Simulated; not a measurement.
**Na2MgCl4 (Pbam): V_Cl (site 1), q = −1**

How does the lattice of Na2MgCl4 (Pbam) respond to V_Cl (site 1) at charge −1, and which states lie at the filling edge? The model is a cell of 42 host atoms with 1 Cl taken out.

Main program and level: unnamed code; plane-wave PAW DFT, r2SCAN and PBEsol; relaxation and single points of a defect supercell at fixed charge in a uniform background.

Most raw output is cut from this account.

### Step 1. Starting point

The cell holds 41 atoms: 12 Na, 6 Mg and 23 Cl. Cell: a = 6.879 Å, b = 11.877 Å, c = 11.396 Å, α = 90.0°, β = 90.0°, γ = 90.0°. It derives from Na2MgCl4 (space group Pbam). Nearest the centre at fractional (0.263, 0.456, 0.500): Mg32 at 2.56 Å, Mg19 at 2.56 Å, Na16 at 2.88 Å, Na15 at 2.94 Å, Cl27 at 3.43 Å, Na17 at 3.43 Å, Cl24 at 3.51 Å, Cl37 at 3.51 Å. The cell carries charge −1.

Structure file:

```xyz
41
Lattice="6.8795 0.0000 0.0000 0.0000 11.8765 0.0000 0.0000 0.0000 11.3961" Properties=species:S:1:pos:R:3 pbc="T T T"
Na    0.5769    8.0819    1.8994
Na    6.3026    3.7946    1.8994
Na    2.8628    2.1436    1.8994
Na    4.0166    9.7329    1.8994
Mg    3.4397    5.9383    0.0000
Mg    0.0000    0.0000    0.0000
Cl    0.8381    2.3209    0.0000
Cl    6.0414    9.5557    0.0000
Cl    4.2778    3.6174    0.0000
Cl    2.6017    8.2591    0.0000
Cl    1.6326   11.3494    1.8994
Cl    5.2469    0.5271    1.8994
Cl    5.0723    6.4654    1.8994
Cl    1.8071    5.4111    1.8994
Na    0.5769    8.0819    5.6981
Na    6.3026    3.7946    5.6981
Na    2.8628    2.1436    5.6981
Na    4.0166    9.7329    5.6981
Mg    3.4397    5.9383    3.7987
Mg    0.0000    0.0000    3.7987
Cl    0.8381    2.3209    3.7987
Cl    6.0414    9.5557    3.7987
Cl    4.2778    3.6174    3.7987
Cl    2.6017    8.2591    3.7987
Cl    1.6326   11.3494    5.6981
Cl    5.2469    0.5271    5.6981
Cl    5.0723    6.4654    5.6981
Na    0.5769    8.0819    9.4968
Na    6.3026    3.7946    9.4968
Na    2.8628    2.1436    9.4968
Na    4.0166    9.7329    9.4968
Mg    3.4397    5.9383    7.5974
Mg    0.0000    0.0000    7.5974
Cl    0.8381    2.3209    7.5974
Cl    6.0414    9.5557    7.5974
Cl    4.2778    3.6174    7.5974
Cl    2.6017    8.2591    7.5974
Cl    1.6326   11.3494    9.4968
Cl    5.2469    0.5271    9.4968
Cl    5.0723    6.4654    9.4968
Cl    1.8071    5.4111    9.4968
```

Known beforehand: the electronic dielectric constant, (2.69, 2.75, 2.76), and the static one, (6.47, 9.04, 6.81), computed on the host (DFPT, PBEsol).

The cell's shortest repeat is 6.9 Å.

### Step 2. Relaxation, r2SCAN

Each atom starts 0.05 Å or so off its site in a random direction: a symmetric start keeps its symmetry, and would miss off-centre moves and Jahn–Teller distortions. Forces are taken at one point at (¼, ¼, ¼). The cell holds 1 electron more than the neutral one, with a uniform background that keeps it neutral on the whole.

qm1.relax/input.yaml

```yaml
crystal:
  lattice:
    - [6.87947977, 0.0, 0.0]
    - [0.0, 11.87652844, 0.0]
    - [0.0, 0.0, 3.79870248]
  atoms:
    - { symbol: Na, position: [0.08385797, 0.68049227, 0.5] }
    - { symbol: Na, position: [0.91614203, 0.31950773, 0.5] }
    - { symbol: Na, position: [0.41614203, 0.18049227, 0.5] }
    - { symbol: Na, position: [0.58385797, 0.81950773, 0.5] }
    - { symbol: Mg, position: [0.5, 0.5, 0.0] }
    - { symbol: Mg, position: [0.0, 0.0, 0.0] }
    - { symbol: Cl, position: [0.12181999, 0.19541503, 0.0] }
    - { symbol: Cl, position: [0.87818001, 0.80458497, 0.0] }
    - { symbol: Cl, position: [0.62181999, 0.30458497, 0.0] }
    - { symbol: Cl, position: [0.37818001, 0.69541503, 0.0] }
    - { symbol: Cl, position: [0.23731355, 0.95561633, 0.5] }
    - { symbol: Cl, position: [0.76268645, 0.04438367, 0.5] }
    - { symbol: Cl, position: [0.73731355, 0.54438367, 0.5] }
    - { symbol: Cl, position: [0.26268645, 0.45561633, 0.5] }
  supercell: [1, 1, 3]
  defects: [{ vacancy: 27 }]
total_charge: -1
basis:
  ecutwfc: 500
  xc_grid: 2
hamiltonian:
  xc: r2scan
kpoints:
  mp_grid: { grid: [1, 1, 1], shift: [0.25, 0.25, 0.25] }
scf:
  occupations: { method: fixed }
  max_iter: 80
output:
  forces: true
  charged_corrections: { epsilon: [2.69, 2.75, 2.76], static_epsilon: [6.47, 9.04, 6.81] }
relax:
  f_tol: 0.02
  max_steps: 80
  random_displacement: { amplitude: 0.05, seed: 3133 }
checkpoint:
  write: "../qm1.relax.run"
  compress: false
  write_wavefunctions: true
  write_every: 100000
```

The run is started by

```
$ dft run input.yaml --threads 4 --pin off --max-ram 6594MiB --backend cpu --events-out ev --progress --plain --runs-dir out
```

Wall time 2.1 min (4 threads of Arm Neoverse V2, shared host); peak memory 1.8 GiB.

Relaxation path:

```csv
step,energy less that of the first step (eV),largest force component (eV/Å)
1,0.0000,1.0464
2,-0.6390,0.7229
3,-0.9376,0.2216
4,-1.0072,0.2560
5,-1.0699,0.1105
6,-1.1136,0.0568
7,-1.1137,0.0903
8,-1.1176,0.0806
9,-1.1219,0.0118
10,-1.1219,0.0122
```

The atoms that moved most (Å, from the sites as typed, ahead of the random displacement, the mean shift of all atoms taken out):

```csv
atom,dx,dy,dz,length
Mg19,-0.473,-0.192,0.421,0.662
Mg32,-0.446,-0.182,-0.404,0.629
Na16,0.214,0.341,-0.001,0.402
Na18,0.048,-0.191,-0.001,0.197
Na4,0.036,-0.119,0.005,0.124
Na2,-0.007,0.122,0.014,0.123
Mg5,0.117,0.027,-0.001,0.120
Cl13,0.072,0.033,-0.089,0.120
```

The largest force component ends at 0.0122 eV/Å, within the tolerance of 0.02 eV/Å. The energy fell by 1.12 eV, counted from the randomly displaced start.

The atoms nearest to the centre after the run:

```csv
atom,distance (Å)
Mg19,1.912
Mg32,1.937
Na16,2.517
Na15,2.884
Na17,3.442
Cl27,3.472
Cl37,3.510
Cl24,3.510
```

### Step 3. Levels and charges at this geometry

This run also reports how far each state near the gap is spread.

qm1.point/input.yaml

```yaml
crystal:
  checkpoint: "../qm1.relax.run"
  host: checkpoint
total_charge: -1
basis:
  ecutwfc: 500
  xc_grid: 2
hamiltonian:
  xc: r2scan
kpoints:
  mp_grid: { grid: [1, 1, 1], shift: [0.25, 0.25, 0.25] }
scf:
  occupations: { method: fixed }
  max_iter: 80
output:
  forces: true
  eigenvalues: true
  charged_corrections:
    epsilon: [2.69, 2.75, 2.76]
    static_epsilon: [6.47, 9.04, 6.81]
    defect_position: [0.262152, 0.45633, 0.5]
  eigenstates: { localisation: true }
  populations: true
  band_densities: [{ bands: [v1, v1] }, { bands: [c1, c1] }]
  write_density: true
  write_potential: true
  volumetric_format: npy
checkpoint:
  read: "../qm1.relax.run"
  write: "../qm1.point.run"
  compress: false
  write_wavefunctions: false
  write_every: 100000
```

It took 12 s on 4 threads; peak memory 1.7 GiB; 45 s of CPU time.

From eigenstates.tsv, first k-point; energies on the run's zero. The participation number counts the atoms that a state is spread over, of 41; bands count from 0.

```csv
spin,band,energy (eV),occupation,participation,largest share on,share
both,159,1.057,2.00,10.0,Cl27,0.25
both,160,1.089,2.00,11.9,Cl40,0.18
both,161,1.145,2.00,10.9,Cl13,0.19
both,162,1.222,2.00,14.4,Cl40,0.16
both,163,1.327,2.00,4.5,Cl13,0.34
both,164,4.892,2.00,5.3,Mg19,0.29
both,165,7.628,0.00,22.9,Mg32,0.11
both,166,7.897,0.00,19.1,Mg19,0.12
both,167,8.107,0.00,20.4,Na15,0.11
both,168,8.549,0.00,28.6,Na16,0.08
both,169,8.625,0.00,26.8,Mg6,0.08
```

Under r2SCAN at one point at (¼, ¼, ¼), the highest filled state is spread over 5 of 41 atoms, and the lowest empty one, 2.74 eV above it, is spread over 23 of 41 atoms.

Löwdin populations of the atoms near the centre, and their excess over far atoms of the same element, which can also hold differences between inequivalent host sites (the log counts sites from 0):

```csv
atom,distance from the centre (Å),electrons,excess
Mg19,1.91,8.838,0.369
Mg32,1.94,8.822,0.353
Na16,2.52,8.433,0.141
Na15,2.88,8.382,0.090
Na17,3.44,8.322,0.030
Cl27,3.47,7.728,0.031
Cl37,3.51,7.703,0.006
Cl24,3.51,7.704,0.006
```

Smooth density of the highest filled band in the ab plane at fractional z = 0.500, through the centre, with atoms of Na and Cl within 0.45 Å of it.

Ten steps, logarithmic in the rise over the least value, from '_' (0.00 Å⁻³) to '@' (0.14 Å⁻³), each cell a mean:
```
______________________________________
______________________________________
______________________________________
______________________________________
______________________________________
______________________________________
__..__________________________________
..----..__..__________________........
..--------==----::..__..::....------::
----==++********++==::--++==--****==--
==++**####%%%%%%##**==--####==##**++==
==**####%%@@@@@@@@##++::**##**====----
++**##%%%%@@@@@@@@%%**--..====::__::--
==**####%%@@@@@@@@%%**--__________..::
--++**####%%%%%%##**++--__________..--
----++******##****++--..__________::==
__::--====++++====--..____________..__
____..::::----::::..__________________
__________....________________________
________________..____________________
______________________________________
______________________________________
______________________________________
______________________________________
```
Columns run along a (6.9 Å), rows up along b (11.9 Å). Atoms in or near the plane, at fractional coordinates: Na at (0.08, 0.68), Na at (0.95, 0.35), Na at (0.42, 0.18), Na at (0.59, 0.80), Cl at (0.24, 0.96), Cl at (0.76, 0.04), Cl at (0.74, 0.55).

Smooth density of the lowest empty band in the ab plane at fractional z = 0.500, through the centre, with atoms of Na and Cl within 0.45 Å of it.

Ten steps, logarithmic in the rise over the least value, from '_' (0.00 × 1e-2 Å⁻³) to '@' (1.38 × 1e-2 Å⁻³), each cell a mean:
```
::..++########--::----::..==****--__::
::..++####****::--====--::..______..::
....::====--::::========--::::......::
............::--==------::::::........
::::::::------==--::==**--..::::....::
::::--------------::::::::::::::::::--
::----::----::::::::----::::::----==--
==##++::::::::::::--------::..--====--
--==--..::--========----====----++++++
====::::::==++****++==--**%%**####**++
++==--..--++##%%%%##**--**%%##%%##**++
++==----==**%%@@@@@@##++==**##**++--==
++++++==++##%%@@@@@@%%**----==::..--++
++********##%%@@@@@@%%**--__..::--==++
==++********##%%%%##**==::..::----==**
++++**************++==::__..------**%%
--++++++++++++====--..____::--------==
============--::..______..::----====--
----::::--::......__..::::------------
::............==++--..----::::::::::::
::::::..::::..::--::----::____......::
::::::......::::------::..--++**==....
--::....::::__..------::==****####--..
--..::++####++..::----..==######**::..
```
Columns run along a (6.9 Å), rows up along b (11.9 Å). Atoms in or near the plane, at fractional coordinates: Na at (0.08, 0.68), Na at (0.95, 0.35), Na at (0.42, 0.18), Na at (0.59, 0.80), Cl at (0.24, 0.96), Cl at (0.76, 0.04), Cl at (0.74, 0.55).

Electrostatic potential energy in the ab plane at fractional z = 0.500, through the centre, with atoms of Na and Cl within 0.45 Å of it. With pseudopotentials it is smooth inside the atoms' cores, unlike the true potential.

Ten even steps from '0' (-50 eV) to '9' (9 eV), each cell a mean:
```
9972003899999767899
9973014899999999999
9998678999888999999
9999999998535899999
9999999986101799999
9889999998535899999
6447999999888999998
3004899999999999998
6237899999999889998
8889999999997324899
9999999999984001699
9999999999996213799
9999999999999888999
9999999999999999988
5899999999999999742
2799999999999998500
6899999999999999743
9999999888999999988
9999997425899999999
9999986002799999999
9999998536899999999
9999999888998645799
9999999999997100489
9986447999997201489
```
Columns run along a (6.9 Å; values clipped at the 3rd and 97th percentile), rows up along b (11.9 Å). Atoms in or near the plane, at fractional coordinates: Na at (0.08, 0.68), Na at (0.95, 0.35), Na at (0.42, 0.18), Na at (0.59, 0.80), Cl at (0.24, 0.96), Cl at (0.76, 0.04), Cl at (0.74, 0.55).

### Step 4. Single point, PBEsol

PBEsol on the same structure is run to see how far the result rests on the functional, though not on the errors that semilocal functionals share. This run also reports how far each state near the gap is spread.

qm1.pbesol/input.yaml, as its differences from qm1.point/input.yaml of step 3:

```diff
@@ -5,6 +5,6 @@
 basis:
-  ecutwfc: 500
+  ecutwfc: 420
   xc_grid: 2
 hamiltonian:
-  xc: r2scan
+  xc: pbesol
 kpoints:
@@ -12,3 +12,3 @@
 scf:
-  occupations: { method: fixed }
+  occupations: { method: fermi_dirac, width: 0.01 }
   max_iter: 80
@@ -28,4 +28,3 @@
 checkpoint:
-  read: "../qm1.relax.run"
-  write: "../qm1.point.run"
+  write: "../qm1.pbesol.run"
   compress: false
```

Elapsed: 14 s, on 4 threads; peak memory 1.2 GiB.

Under PBEsol at one point at (¼, ¼, ¼) the largest force component on this structure is 0.06 eV/Å.

Under PBEsol at one point at (¼, ¼, ¼), the highest filled state is spread over 6 of 41 atoms, and the lowest empty one, 2.32 eV above it, is spread over 27 of 41 atoms.

Smooth density of the highest filled band in the ab plane at fractional z = 0.500, through the centre, with atoms of Na and Cl within 0.45 Å of it.

Values in Å⁻³, 13 rows by 16 columns, each cell a mean:
```
0.00 0.00 0.00 0.00 0.00 0.00 0.00 0.00 0.00 0.00 0.00 0.00 0.00 0.00 0.00 0.00
0.00 0.00 0.00 0.00 0.00 0.00 0.00 0.00 0.00 0.00 0.00 0.00 0.00 0.00 0.00 0.00
0.00 0.00 0.00 0.00 0.00 0.00 0.00 0.00 0.00 0.00 0.00 0.00 0.00 0.00 0.00 0.00
0.00 0.00 0.00 0.00 0.00 0.00 0.00 0.00 0.00 0.00 0.00 0.00 0.00 0.00 0.00 0.00
0.00 0.01 0.01 0.01 0.01 0.01 0.00 0.00 0.00 0.00 0.00 0.00 0.00 0.01 0.01 0.00
0.01 0.02 0.02 0.04 0.05 0.05 0.05 0.03 0.01 0.01 0.03 0.03 0.02 0.04 0.02 0.01
0.01 0.03 0.04 0.07 0.09 0.12 0.12 0.08 0.04 0.01 0.01 0.03 0.01 0.01 0.00 0.01
0.01 0.02 0.04 0.05 0.07 0.09 0.09 0.06 0.03 0.01 0.00 0.00 0.00 0.00 0.00 0.00
0.00 0.01 0.02 0.02 0.03 0.03 0.03 0.02 0.01 0.00 0.00 0.00 0.00 0.00 0.00 0.01
0.00 0.00 0.00 0.00 0.01 0.01 0.00 0.00 0.00 0.00 0.00 0.00 0.00 0.00 0.00 0.00
0.00 0.00 0.00 0.00 0.00 0.00 0.00 0.00 0.00 0.00 0.00 0.00 0.00 0.00 0.00 0.00
0.00 0.00 0.00 0.00 0.00 0.00 0.00 0.00 0.00 0.00 0.00 0.00 0.00 0.00 0.00 0.00
0.00 0.00 0.00 0.00 0.00 0.00 0.00 0.00 0.00 0.00 0.00 0.00 0.00 0.00 0.00 0.00
```
Columns run along a (6.9 Å), rows up along b (11.9 Å). Atoms in or near the plane, at fractional coordinates: Na at (0.08, 0.68), Na at (0.95, 0.35), Na at (0.42, 0.18), Na at (0.59, 0.80), Cl at (0.24, 0.96), Cl at (0.76, 0.04), Cl at (0.74, 0.55).

### Step 5. Outcome

| Property | Result |
| --- | --- |
| charge | −1 |
| total moment | none, the run has no spin polarisation |
| energy gained in the first finished relaxation of this state as set up | 1.12 eV, from the randomly displaced start |
| largest displacement from the ideal sites (r2SCAN) | 0.66 Å |
| atoms nearest to the centre (r2SCAN) | Mg 1.91, Mg 1.94, Na 2.52, Na 2.88, Na 3.44, Cl 3.47, Cl 3.51, Cl 3.51 Å |
| highest filled state at the first k-point (r2SCAN, one point at (¼, ¼, ¼)) | spread over 5 of 41 atoms |
| lowest empty state at the first k-point (r2SCAN, one point at (¼, ¼, ¼)) | 2.74 eV above it, spread over 23 of 41 atoms |
| highest filled state at the first k-point (PBEsol, one point at (¼, ¼, ¼)) | spread over 6 of 41 atoms |
| lowest empty state at the first k-point (PBEsol, one point at (¼, ¼, ¼)) | 2.32 eV above it, spread over 27 of 41 atoms |

In words: At charge −1 the cell relaxes by 1.12 eV from its start (a figure that depends in part on that start) in its first finished relaxation; after the last one (r2SCAN) atoms stand up to 0.66 Å from the ideal sites; at the first k-point (r2SCAN, one point at (¼, ¼, ¼)) the highest filled state is spread over 5 of 41 atoms and the lowest empty one lies 2.74 eV above it. The energy fell by 1.122 eV from the randomly displaced start; against the sites as typed, Mg19 ends farthest off, by 0.66 Å, once the mean shift is taken out. Keep in mind (r2SCAN results): one k-point off the zone centre stands for the whole zone; the images are only 6.9 Å apart; r2SCAN makes the gap too small and tends to spread out bound carriers.

[Logs are printed without paths, hosts, clocks, repeated set-up lines and the standing remarks that a program may print on its own settings, such as how far it seeks lower states.]

[Hosts, paths, dates, database ids (printed as entryN), source tags and the programs' standing remarks are cut or masked in the printed files.]

[A defect's name tells the site on which it was built; relaxed atoms can leave that site.]

[For some hosts the program warned that the k-mesh of the response run may be too coarse for force constants and the static dielectric constant; such warnings are not shown here.]
